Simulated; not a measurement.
**YbP (Fm-3m): from the cell to its phonons**

How does YbP (Fm-3m) vibrate, and is this structure a minimum?

Main program and level: unnamed code; DFT PBEsol+U, scalar-relativistic, plane waves, PAW.

## (1) The structure

It takes space group Fm-3m (No. 225, cubic). Conventional cell: a = 5.551 Å, b = 5.551 Å, c = 5.551 Å, α = 90.00°, β = 90.00°, γ = 90.00°. Nearest to Yb lie 6 P at 2.78 Å. Nearest to P lie 6 Yb at 2.78 Å. Farther neighbours are not listed.

## (2) Relaxation

Harmonic phonons are second derivatives at a point where the forces vanish, and they are wanted at zero stress, so atoms and cell are relaxed first.

input.yaml reads:

```yaml
crystal:
  lattice:
    - [0.0, 2.77575, 2.77575]
    - [2.77575, 0.0, 2.77575]
    - [2.77575, 2.77575, 0.0]
  atoms:
    - { symbol: Yb, position: [0.5, 0.5, 0.5] }
    - { symbol: P, position: [0.0, 0.0, 0.0] }
kpoints:
  mp_grid: { grid: [14, 14, 14] }
hamiltonian:
  xc: pbesol
  hubbard: { sites: [{ species: Yb, l: f, u_eff: 6.0 }] }
scf:
  occupations: { method: gaussian, width: 0.1 }
output:
  forces: true
  stress: true
  eigenvalues: true
relax:
  adjacent_minimum: "off"
  f_tol: 0.005
  max_steps: 80
  cell: { stress_tol: 0.05 }
```

Run with:

```
dft run input.yaml --threads 8 --pin off --max-ram 14336MiB --backend cpu --events-out ev --progress --plain --runs-dir out
```

Numbers of over 12 decimals in the logs are rounded to 6 here.

The log of the run:

```text
Yb: projections on atomic orbitals take those of the free atom [Kr 4d10] 4f14 5s2 5p6 5d0 6s2, of charge +0.00 (hamiltonian.pseudopotentials.projection_atoms); the dataset's partial waves leave at most 1.5e-4 of an orbital's norm unspanned inside its sphere
P: projections on atomic orbitals take those of the free atom [Ne] 3s2 3p3, of charge +0.00 (hamiltonian.pseudopotentials.projection_atoms); the dataset's partial waves leave at most 1.0e-7 of an orbital's norm unspanned inside its sphere
Engine: dft, x86_64-unknown-linux-gnu
Pseudopotentials: kind: paw
Pseudopotential: Yb, paw, valence charge 24, recommended cutoff 420 eV (normal), Yb.paw
Pseudopotential: P, paw, valence charge 5, recommended cutoff 420 eV (normal), P.paw
Functional definition: PBEsol
  exchange = pbesol_x
  correlation = pbesol_c
Crystal: 2 atoms, lattice volume = 42.773 Å³
Basis set: ecut = 420 eV, 869 PW (Γ), exchange–correlation on 54×54×54 points (8 copies of the dense FFT grid, shifted against one another)
Bands: 19, of which v1, the nominal top of the filled ones, is band 15 counted from 1 (14 counted from 0)
Symmetry: 48 space group operations
Space group: Fm-3m (ITA 225), of the structure as read, at distance tolerance 3.5e-5 Å
k-points: 104 of 2744
Non-local potential: Yb, projectors of the file, l = 0: 3, l = 1: 2, l = 2: 2, l = 3: 3
Non-local potential: P, projectors of the file, l = 0: 2, l = 1: 2, l = 2: 2
PAW form: soft (Blöchl's): semilocal exchange-correlation on the pseudo side does not see the compensation charge
PAW frozen core: Yb, regenerated for the run's functional, and the local potential with it (the file was generated under x = pbe(κ = 0.804, μ = 0.219515), c = pbe(β = 0.066725))
PAW frozen core: P, regenerated for the run's functional, and the local potential with it (the file was generated under x = pbe(κ = 0.804, μ = 0.219515), c = pbe(β = 0.066725))
PAW one-centre angular grid: Yb, 590 points (default); XC on 64 Gauss nodes
PAW one-centre angular grid: P, 110 points (default); XC on 64 Gauss nodes
Initial density: superposition of atomic densities (chi_scale 0.1, normalization cell)
Initial wavefunctions: pseudopotential atomic-orbital guess
Functional: x = pbesol(κ = 0.804, μ = 0.123457), c = pbesol(β = 0.046)
iter 1 solved again at ethr=1.84e-3 eV; its pass at ethr=3.10e-3 eV (dr2=5.35e-1 eV) is discarded
SCF iter   1: F=—  HF=-14418.086628 eV  |F-HF|=—  |Δ(HF+E_count)|=         —  Δρ=3.04e-2  dr2=5.41e-1  ethr=1.84e-3  ⟨swp⟩=1.0  Hψ=12532  notcnv=0
preconditioner: auto → Kerker (q_TF=auto, 2.557 Å⁻¹)  [metal: Δε(μ)=0.006 eV  Ē_g=11.347 eV  σ=0.100 eV  W_gap=0.04  n_scr=14 (ndim 8)  ℏωp=29.5 eV  f_vac=0.000  D(μ)=2.15/eV (n_scr^D=14)]
SCF iter   2: F=—  HF=-14418.136330 eV  |F-HF|=—  |Δ(HF+E_count)|=   4.97e-2  Δρ=3.62e-2  dr2=4.60e-1  ethr=1.84e-3  ⟨swp⟩=3.2  Hψ=3999  notcnv=0
SCF iter   3: F=—  HF=-14418.022003 eV  |F-HF|=—  |Δ(HF+E_count)|=   1.14e-1  Δρ=1.36e-2  dr2=1.04e-1  ethr=1.59e-3  ⟨swp⟩=2.7  Hψ=4229  notcnv=0  defer=17
SCF iter   4: F=—  HF=-14418.016194 eV  |F-HF|=—  |Δ(HF+E_count)|=   5.81e-3  Δρ=7.07e-3  dr2=2.38e-2  ethr=3.60e-4  ⟨swp⟩=2.3  Hψ=3130  notcnv=0  defer=19
SCF iter   5: F=—  HF=-14418.015675 eV  |F-HF|=—  |Δ(HF+E_count)|=   5.19e-4  Δρ=3.61e-3  dr2=6.23e-3  ethr=8.22e-5  ⟨swp⟩=1.9  Hψ=2792  notcnv=0  defer=19
SCF iter   6: F=—  HF=-14418.015363 eV  |F-HF|=—  |Δ(HF+E_count)|=   3.12e-4  Δρ=3.20e-3  dr2=3.32e-3  ethr=2.15e-5  ⟨swp⟩=2.4  Hψ=3650  notcnv=0  defer=19
SCF iter   7: F=—  HF=-14418.015360 eV  |F-HF|=—  |Δ(HF+E_count)|=   2.76e-6  Δρ=1.85e-3  dr2=1.23e-3  ethr=1.14e-5  ⟨swp⟩=1.0  Hψ=2522  notcnv=0  defer=19
SCF iter   8: F=—  HF=-14418.015185 eV  |F-HF|=—  |Δ(HF+E_count)|=   1.75e-4  Δρ=1.07e-4  dr2=3.92e-6  ethr=4.25e-6  ⟨swp⟩=2.2  Hψ=3292  notcnv=0  defer=19
SCF iter   9: F=—  HF=-14418.015181 eV  |F-HF|=—  |Δ(HF+E_count)|=   4.04e-6  Δρ=6.43e-5  dr2=1.75e-6  ethr=1.35e-8  ⟨swp⟩=2.8  Hψ=3955  notcnv=0  defer=19
SCF iter  10: F=-14418.015181 eV  HF=-14418.015181 eV  |F-HF|=2.12e-9  |Δ(HF+E_count)|=   1.91e-7  Δρ=4.20e-6  dr2=8.20e-9  ethr=3.45e-10  ⟨swp⟩=7.2  Hψ=12344  notcnv=0
SCF 1 converged in 10 iterations: F = -14418.015181 eV  dr2 = 8.20e-9
  greatest PAW one-centre occupation: 0.997 electrons in one spin orbital (limit 2), on the Yb atom at site 0 (counted from 0), in its partial waves of l = 0
relax step   1: F+E_penalty+E_count = -14418.01518054 eV  Δ(F+E_penalty+E_count) = +0.000e0 eV  max|allowed force component| = 2.653e-28 eV/Å  Δτ_max = 0.0000 Å  P = +1.972 GPa  Ω = 42.773 Å³  (10 SCF iters, dr2 threshold 1.00e-7 eV, accepted)
Crystal: 2 atoms, lattice volume = 44.755 Å³
Basis set: ecut = 420 eV, 893 PW (Γ), exchange–correlation on 54×54×54 points (8 copies of the dense FFT grid, shifted against one another)
Initial density: handed on by an earlier stage of this run
Initial wavefunctions: those handed on with the density
iter 1 solved again at ethr=8.27e-5 eV; its pass at ethr=3.10e-3 eV (dr2=2.40e-2 eV) is discarded
SCF iter   1: F=—  HF=-14418.024687 eV  |F-HF|=—  |Δ(HF+E_count)|=         —  Δρ=8.50e-3  dr2=2.58e-2  ethr=8.27e-5  ⟨swp⟩=1.4  Hψ=14017  notcnv=0
preconditioner: auto → Kerker (q_TF=auto, 2.538 Å⁻¹)  [metal: Δε(μ)=0.024 eV  Ē_g=11.437 eV  σ=0.100 eV  W_gap=0.13  n_scr=14 (ndim 8)  ℏωp=28.8 eV  f_vac=0.000  D(μ)=2.02/eV (n_scr^D=14)]
SCF iter   2: F=—  HF=-14418.040689 eV  |F-HF|=—  |Δ(HF+E_count)|=   1.60e-2  Δρ=1.54e-2  dr2=9.55e-2  ethr=8.27e-5  ⟨swp⟩=3.0  Hψ=5027  notcnv=0  recentre
SCF iter   3: F=—  HF=-14418.020820 eV  |F-HF|=—  |Δ(HF+E_count)|=   1.99e-2  Δρ=2.73e-3  dr2=2.48e-3  ethr=8.27e-5  ⟨swp⟩=3.2  Hψ=5446  notcnv=0  defer=6
SCF iter   4: F=—  HF=-14418.020458 eV  |F-HF|=—  |Δ(HF+E_count)|=   3.61e-4  Δρ=1.60e-3  dr2=8.93e-4  ethr=8.56e-6  ⟨swp⟩=2.8  Hψ=3831  notcnv=0  defer=6
SCF iter   5: F=—  HF=-14418.020418 eV  |F-HF|=—  |Δ(HF+E_count)|=   4.08e-5  Δρ=9.15e-4  dr2=3.08e-4  ethr=3.08e-6  ⟨swp⟩=2.2  Hψ=2905  notcnv=0  defer=6
SCF iter   6: F=—  HF=-14418.020396 eV  |F-HF|=—  |Δ(HF+E_count)|=   2.16e-5  Δρ=1.83e-4  dr2=1.32e-5  ethr=1.06e-6  ⟨swp⟩=1.8  Hψ=3005  notcnv=0  defer=6
SCF iter   7: F=—  HF=-14418.020395 eV  |F-HF|=—  |Δ(HF+E_count)|=   1.04e-6  Δρ=2.65e-5  dr2=3.76e-7  ethr=4.55e-8  ⟨swp⟩=2.1  Hψ=3272  notcnv=0  defer=6
SCF iter   8: F=-14418.020395 eV  HF=-14418.020395 eV  |F-HF|=8.77e-10  |Δ(HF+E_count)|=   8.61e-9  Δρ=3.21e-6  dr2=3.77e-9  ethr=6.90e-10  ⟨swp⟩=8.5  Hψ=12328  notcnv=0
SCF 2 converged in 8 iterations: F = -14418.020395 eV  dr2 = 3.77e-9
  greatest PAW one-centre occupation: 0.996 electrons in one spin orbital (limit 2), on the Yb atom at site 0 (counted from 0), in its partial waves of l = 0
relax step   2: F+E_penalty+E_count = -14418.02039499 eV  Δ(F+E_penalty+E_count) = -5.214e-3 eV  max|allowed force component| = 2.570e-29 eV/Å  Δτ_max = 0.0000 Å  P = -0.930 GPa  Ω = 44.755 Å³  energy of the carried Pulay correction = -5.357e-4 eV  (8 SCF iters, dr2 threshold 2.00e-7 eV, accepted)
Crystal: 2 atoms, lattice volume = 44.100 Å³
iter 1 solved again at ethr=9.90e-6 eV; its pass at ethr=3.10e-3 eV (dr2=2.87e-3 eV) is discarded
SCF iter   1: F=—  HF=-14418.023001 eV  |F-HF|=—  |Δ(HF+E_count)|=         —  Δρ=2.79e-3  dr2=2.74e-3  ethr=9.90e-6  ⟨swp⟩=2.4  Hψ=12624  notcnv=0
preconditioner: auto → Kerker (q_TF=auto, 2.544 Å⁻¹)  [metal: Δε(μ)=0.005 eV  Ē_g=11.377 eV  σ=0.100 eV  W_gap=0.03  n_scr=14 (ndim 8)  ℏωp=29.1 eV  f_vac=0.000  D(μ)=2.03/eV (n_scr^D=14)]
SCF iter   2: F=—  HF=-14418.024689 eV  |F-HF|=—  |Δ(HF+E_count)|=   1.69e-3  Δρ=4.61e-3  dr2=8.32e-3  ethr=9.44e-6  ⟨swp⟩=3.1  Hψ=4062  notcnv=0  recentre
SCF iter   3: F=—  HF=-14418.022614 eV  |F-HF|=—  |Δ(HF+E_count)|=   2.08e-3  Δρ=6.86e-4  dr2=1.48e-4  ethr=9.44e-6  ⟨swp⟩=3.4  Hψ=4452  notcnv=0
SCF iter   4: F=—  HF=-14418.022583 eV  |F-HF|=—  |Δ(HF+E_count)|=   3.04e-5  Δρ=9.39e-5  dr2=2.79e-6  ethr=5.11e-7  ⟨swp⟩=2.6  Hψ=3734  notcnv=0
SCF iter   5: F=—  HF=-14418.022586 eV  |F-HF|=—  |Δ(HF+E_count)|=   3.04e-6  Δρ=9.36e-5  dr2=3.91e-6  ethr=9.61e-9  ⟨swp⟩=2.2  Hψ=3456  notcnv=0
SCF iter   6: F=—  HF=-14418.022586 eV  |F-HF|=—  |Δ(HF+E_count)|=   1.51e-7  Δρ=1.82e-5  dr2=1.47e-7  ethr=6.90e-10  ⟨swp⟩=6.9  Hψ=13635  notcnv=0
SCF iter   7: F=-14418.022586 eV  HF=-14418.022586 eV  |F-HF|=1.78e-9  |Δ(HF+E_count)|=   5.68e-8  Δρ=4.99e-6  dr2=1.11e-8  ethr=5.07e-10  ⟨swp⟩=5.3  Hψ=8335  notcnv=0
SCF 3 converged in 7 iterations: F = -14418.022586 eV  dr2 = 1.11e-8
relax step   3: F+E_penalty+E_count = -14418.02258632 eV  Δ(F+E_penalty+E_count) = -2.191e-3 eV  max|allowed force component| = 1.899e-29 eV/Å  Δτ_max = 0.0000 Å  P = -0.043 GPa  Ω = 44.100 Å³  energy of the carried Pulay correction = -3.614e-4 eV  (7 SCF iters, dr2 threshold 2.00e-7 eV, accepted)
Initial wavefunctions: pseudopotential atomic-orbital guess (no wavefunctions were taken with the density)
iter 1 solved again at ethr=1.58e-7 eV; its pass at ethr=3.10e-3 eV (dr2=4.59e-5 eV) is discarded
SCF iter   1: F=—  HF=-14418.022992 eV  |F-HF|=—  |Δ(HF+E_count)|=         —  Δρ=3.57e-5  dr2=8.71e-8  ethr=1.58e-7  ⟨swp⟩=4.2  Hψ=17241  notcnv=0
preconditioner: auto → Kerker (q_TF=auto, 2.544 Å⁻¹)  [metal: Δε(μ)=0.008 eV  Ē_g=11.399 eV  σ=0.100 eV  W_gap=0.05  n_scr=14 (ndim 8)  ℏωp=29.1 eV  f_vac=0.000  D(μ)=2.02/eV (n_scr^D=14)]
SCF iter   2: F=—  HF=-14418.022993 eV  |F-HF|=—  |Δ(HF+E_count)|=   9.15e-7  Δρ=1.12e-4  dr2=4.94e-6  ethr=3.00e-10  ⟨swp⟩=3.0  Hψ=4936  notcnv=0
SCF iter   3: F=—  HF=-14418.022992 eV  |F-HF|=—  |Δ(HF+E_count)|=   4.96e-7  Δρ=2.23e-5  dr2=8.37e-8  ethr=3.00e-10  ⟨swp⟩=3.0  Hψ=4362  notcnv=0
SCF iter   4: F=—  HF=-14418.022992 eV  |F-HF|=—  |Δ(HF+E_count)|=   1.56e-7  Δρ=7.18e-6  dr2=1.10e-8  ethr=2.89e-10  ⟨swp⟩=2.0  Hψ=3501  notcnv=0
SCF iter   5: F=—  HF=-14418.022992 eV  |F-HF|=—  |Δ(HF+E_count)|=   8.01e-9  Δρ=3.07e-6  dr2=2.30e-9  ethr=3.78e-11  ⟨swp⟩=2.0  Hψ=3465  notcnv=0
SCF iter   6: F=—  HF=-14418.022992 eV  |F-HF|=—  |Δ(HF+E_count)|=  3.64e-12  Δρ=3.53e-7  dr2=8.28e-11  ethr=7.93e-12  ⟨swp⟩=2.2  Hψ=3128  notcnv=0
SCF iter   7: F=-14418.022992 eV  HF=-14418.022992 eV  |F-HF|=3.64e-12  |Δ(HF+E_count)|=  7.28e-12  Δρ=1.39e-7  dr2=9.04e-12  ethr=1.00e-12  ⟨swp⟩=6.8  Hψ=12776  notcnv=0
SCF 4 converged in 7 iterations: F = -14418.022992 eV  dr2 = 9.04e-12
relax step   4: F+E_penalty+E_count = -14418.02299214 eV  Δ(F+E_penalty+E_count) = -4.058e-4 eV  max|allowed force component| = 1.685e-29 eV/Å  Δτ_max = 0.0000 Å  P = -0.034 GPa  Ω = 44.100 Å³  stress off target by 3.41e-2 GPa  SCF on the basis re-selected at this cell (its energy is not comparable with the rows above)  (7 SCF iters)
basis re-selected at this cell: Δ(F+E_penalty+E_count) = -4.058e-4 eV, ΔP = +0.009 GPa vs the last step (what re-selecting the basis moved, of the pressure what is left beyond the Pulay correction that the steps carried, after the strain that the cell walked since its last selection, with what the two solves' SCF thresholds leave and, on support functions, any second-order correction that the steps lacked; it is no m [...]
SCF converged after 7 iterations
Free energy (F): -14418.022992 eV
Harris-Foulkes:  -14418.022992 eV  (|F-HF|=3.64e-12)
Internal energy: -14418.012891 eV  (E = F + TS)
E sigma→0 (E₀):  -14418.017942 eV
Entropy (-TS):   -0.010101 eV (-5.050 meV/atom)
Fermi energy:    10.429987 eV
--- Per-component energies (eV) ---
  E_band       = 33.638073
  E_kinetic    = 430.137741
  E_local      = -6311.215759  (includes V_loc(G=0)·N_el)
  E_nonlocal   = 586.280622
  E_hartree    = 2763.545615
  E_xc         = -225.220709
  E_vxc        = -266.318528  (∫ρ·V_xc dr)
  E_hubbard    = 0.639812  (on-site DFT+U / exact-exchange correction)
  E_vhub       = -40.066342  (the Hubbard potential's part of the band-sum identity)
  E_paw        = -7790.160098  (= ΣΔE_a)
  E_vpaw       = 107.729374  (= ΣTr[D̂ρ^β])
  E_aug_tail   = 0.000005  (compensation charges beyond the density's cutoff)
  E_ewald      = -3873.195411
  E_core_change = 1.175290  (= ΣΔE_core)
  E_smearing   = -0.010101  (= −TS)
  E_closure    = 0.000000  (closes the sum)
  Σ components = -14418.022992   (vs F -14418.022992, Δ=0.00e0)
--- Forces (eV/Å), atoms counted from 1 ---
  atom   1  Yb     0.00000000     0.00000000     0.00000000
  atom   2  P     -0.00000000     0.00000000     0.00000000
  max |Σ_I F_I| component: 3.36e-29 eV/Å
--- Stress (GPa, compression-positive) ---
       -0.034073      -0.000000      -0.000000
       -0.000000      -0.034073      -0.000000
       -0.000000      -0.000000      -0.034073
  P = ⅓ Tr σ = -0.0341 GPa (-0.341 kbar)
--- Band table (eV; the first three rows and the last of 104) ---
  k-point 0: bands = [... 11 lower, 9.3794, 12.0347, 12.0347, 12.0347, 13.8358, 13.8358, 13.8358, 14.8303]
  k-point 1: bands = [... 11 lower, 9.3796, 11.5881, 11.7936, 11.7936, 13.9739, 13.9739, 13.9829, 15.1300]
  k-point 2: bands = [... 11 lower, 9.3801, 10.7594, 11.2971, 11.2971, 14.1410, 14.2993, 14.2993, 15.8834]
  k-point 103: bands = [... 11 lower, 9.4018, 9.4328, 9.5173, 9.7549, 14.5658, 15.8289, 15.9316, 18.2540]
Occupation matrices written to <dir>
--- Relaxed structure (3 steps of the walk, 3 accepted, 1 SCFs on fresh bases) ---
  F+E_penalty+E_count = -14418.02299214 eV   max|allowed force component| = 1.685e-29 eV/Å   (the final SCF, on the basis selected at the relaxed cell)
  cell:  # Å, volume = 44.1001 Å³
    - [0, 2.804163, 2.804163]
    - [2.804163, 0, 2.804163]
    - [2.804163, 2.804163, 0]
  atoms:
    - { symbol: Yb, position: [0.5, 0.5, 0.5] }
    - { symbol: P, position: [0, 0, 0] }
```

It took 2.7 s on 8 threads of Intel Xeon 6975P-C (Granite Rapids), shared host; peak memory 0.59 GiB; 17 s of CPU time.

The steps of the relaxation:

```csv
step,energy less that of the first step (eV),largest force component (eV/Å),pressure (GPa),volume (Å³)
1,0.0000,0.0000,1.97,42.77
2,-0.0052,0.0000,-0.93,44.76
3,-0.0074,0.0000,-0.04,44.10
4*,-0.0078,0.0000,-0.03,44.10
```

Relaxation steps marked * repeat the geometry before them on a plane-wave basis chosen anew for their cell, so energy and pressure can jump there.

Forces are held to the 48 operations that the run works with; a distortion that breaks them can't arise in this run.

```csv
"conventional cell, symmetrised",before,after,change
a (Å),5.551,5.608,+1.0 %
b (Å),5.551,5.608,+1.0 %
c (Å),5.551,5.608,+1.0 %
volume (Å³/atom),21.39,22.05,+3.1 %
```

Final coordinates:

```xyz
2
Lattice="0.0000 2.8042 2.8042 2.8042 0.0000 2.8042 2.8042 2.8042 0.0000" Properties=species:S:1:pos:R:3 pbc="T T T"
Yb    2.8042    2.8042    2.8042
P     0.0000    0.0000    0.0000
```

Numbers from this step:

```
pressure          : -0.03407 GPa
volume per atom   : 22.05 Å³
gap on the k-mesh : 0 eV
```

In this step the volume went from 21.39 to 22.05 Å³/atom.

## (3) Relaxing to small forces for the phonons

Phonons need a cell at rest on their own settings, so the relaxation is repeated with tight tolerances on forces and stress, using the mesh and the filling of the phonon run that follows.

input.yaml, the sections that differ from step 2:

```yaml
crystal:
  lattice:
    - [0.0, 2.8041625178, 2.8041625178]
    - [2.8041625178, 0.0, 2.8041625178]
    - [2.8041625178, 2.8041625178, 0.0]
  atoms:
    - { symbol: Yb, position: [0.5, 0.5, 0.5] }
    - { symbol: P, position: [0.0, 0.0, 0.0] }
kpoints:
  mp_grid: { grid: [16, 16, 16] }
scf:
  occupations: { method: methfessel_paxton, width: 0.2 }
relax:
  adjacent_minimum: "off"
  f_tol: 0.001
  max_steps: 60
  cell: { stress_tol: 0.01 }
# hamiltonian, output: as in step 2
```

The log of the run:

```text
[...]
Crystal: 2 atoms, lattice volume = 44.100 Å³
Basis set: ecut = 420 eV, 869 PW (Γ), exchange–correlation on 54×54×54 points (8 copies of the dense FFT grid, shifted against one another)
Bands: 19, of which v1, the nominal top of the filled ones, is band 15 counted from 1 (14 counted from 0)
Symmetry: 48 space group operations
[...]
k-points: 145 of 4096
[...]
k-point 144: bands = [... 11 lower, 9.4514, 9.4514, 9.4589, 9.7377, 15.2609, 15.2609, 15.8607, 18.3256]
Occupation matrices written to <dir>
--- Relaxed structure (3 steps of the walk, 3 accepted, 1 SCFs on fresh bases) ---
[...]
cell:  # Å, volume = 44.0454 Å³
    - [0, 2.803002, 2.803002]
    - [2.803002, 0, 2.803002]
    - [2.803002, 2.803002, 0]
  atoms:
    - { symbol: Yb, position: [0.500000, 0.500000, 0.500000] }
    - { symbol: P, position: [0, 0, 0] }
[key lines of the parts left out:]
SCF converged after 6 iterations
Free energy (F): -14418.019401 eV
Fermi energy:    10.445654 eV
P = ⅓ Tr σ = -0.0005 GPa (-0.005 kbar)
```

Wall time 3.4 s (8 threads); peak memory 0.64 GiB; 22 s of CPU time.

Little changed from the start: no atom moved by 0.005 Å and no cell edge by 0.1 %.

Numbers from this step:

```yaml
pressure: -4.83e-4 GPa
volume_per_atom: 22.02 Å³
```

The forces vanish by symmetry and the pressure is 0.000 GPa, within the tolerances set. The cell now holds 22.02 Å³/atom.

[end of part 1 of 2]

[Logs are printed without paths, hosts, clocks, repeated set-up lines and the standing remarks that a program may print on its own settings, such as how far it seeks lower states.]

[Hosts, paths, dates, database ids (printed as entryN), source tags and the programs' standing remarks are cut or masked in the printed files.]
